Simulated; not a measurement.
Computed results, one entry a study.

### Ca3GeN (Pm-3m): phonons and vibrational spectra

It takes space group Pm-3m (No. 221, cubic). The conventional cell has a = 4.755 Å, b = 4.755 Å, c = 4.755 Å, α = 90.00°, β = 90.00°, γ = 90.00°. Nearest to Ca lie 2 N at 2.38 Å. Nearest to Ge lie 12 Ca at 3.36 Å. N has 6 Ca at 2.38 Å nearest. Farther neighbours and most contacts between anions are not listed.

| Quantity | Value |
| --- | --- |
| method | DFT PBEsol, scalar-relativistic, plane waves, PAW; PAW set soft_1 |
| program | unnamed code |
| settings of one run | cutoff 420 eV, 8×8×8 k-mesh, 2×2×2 q-mesh, Methfessel-Paxton occupations, smearing width 0.2 eV, PAW set soft 1 |
| cost | 4 runs, 4.5 min in all on 4 threads of AMD EPYC 7R43, shared host (the runs of this entry) |
| notes | With no gap, or one that is small against the smearing, the frequencies hang on the k mesh and the smearing, most of all near Kohn anomalies. The phonon runs are without spin polarisation, although the cell has an odd electron count. The PAW files were made for PBE and serve the other functionals too. These are harmonic frequencies at zero temperature: anharmonic shifts, linewidths and thermal expansion are left out. |
| space group after relaxation (within 0.01 Å) | Pm-3m |
| volume per atom | 21.5 Å³ |
| electronic character | no gap on this mesh |
| highest optical mode at the zone centre (no LO-TO term) | 345 cm⁻¹ |
| lowest optical zone-centre mode | 117 cm⁻¹ |
| lowest mode on the q mesh (acoustic modes at Γ apart) | 42.6 cm⁻¹ |
| highest frequency on the path or at a solved wavevector | 416 cm⁻¹ |
| zero-point energy per atom | 36.4 meV |
| heat capacity at 300 K | 22.8 J/(mol atoms K) |
| vibrational entropy at 300 K | 31.6 J/(mol atoms K) |
| Debye temperature (second moment) | 416 K |
| imaginary modes on the 2×2×2 q mesh | none |

The structure is a minimum as far as tested: no mode is imaginary at the 4 irreducible wavevectors of the 2×2×2 mesh, and the softest away from the acoustic zeros lies at 43 cm⁻¹. The optical modes at Γ span 117 to 345 cm⁻¹.

[Hosts, paths, dates, database ids (printed as entryN), source tags and the programs' standing remarks are cut or masked in the printed files.]
